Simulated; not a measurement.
Two G0W0 runs on As2S3 (layers cut from the bulk crystal).

The cell holds 10 atoms: 6 S and 4 As. Cell: a = 5.867 Å, b = 8.612 Å, c = 28.300 Å, α = 90.0°, β = 90.0°, γ = 90.0°. It derives from As2S3. Vacuum lies along c.

```xyz
10
Lattice="5.8671 -0.0055 0.0000 0.0132 8.6120 0.0000 0.0000 0.0000 28.3000" Properties=species:S:1:pos:R:3
S     1.8053    6.6395   12.8719
S     0.3665    2.3296   12.8828
As    5.6311    7.5474   13.3584
As    2.4104    3.2403   13.3649
S     4.7355    5.5719   14.1151
S     3.2994    1.2678   14.1375
As    2.7414    6.3042   14.9307
As    5.3016    1.9894   14.9437
S     0.1030    8.4694   15.4281
S     2.0724    4.1735   15.4265
```

The structure was relaxed with PBE-D3(BJ). The runs that relaxed it are not among those shown.

The first (start PBE, 2×2×1 mesh, 980 empty bands, screening to 45 eV, PAW set soft_1 files; 4 threads of Arm Neoverse V1, shared host) gave, on its mesh: starting gap 2.21 eV, G0W0 gap 3.83 eV, mean of 1 + 4πα/V (set by the cell height) 1.70, 14 min.

The second gave: starting gap 2.21 eV, G0W0 gap 3.94 eV, mean of 1 + 4πα/V (set by the cell height) 1.77, 70 s.

Question: What was changed in the input? Choose among start, files, mesh, bands and cutoff, frequency model or another key.

Changed: empty bands from 980 to 161 and screening cutoff (eV) from 45.0 to 13.5. The starting gap stayed, which rules out the functional and points to the GW step. Other changes could give like numbers; this is the one that was made.

Limits: not at the basis limit; coarse mesh for a sheet; no spin-orbit coupling.

[Paths, hosts, dates, memory and timing lines, banners, echoed tables and standing remarks are left out of the program output.]

[Logs are printed without paths, hosts, clocks, repeated set-up lines and the standing remarks that a program may print on its own settings, such as how far it seeks lower states.]

[Runs of the session that timed out or met a known fault of the program may be left out.]

[Cells called generated may have been cut or substituted from an entry of the Crystallography Open Database or the Materials Project.]

[Hosts, paths, dates, database ids (printed as entryN), source tags and the programs' standing remarks are cut or masked in the printed files.]
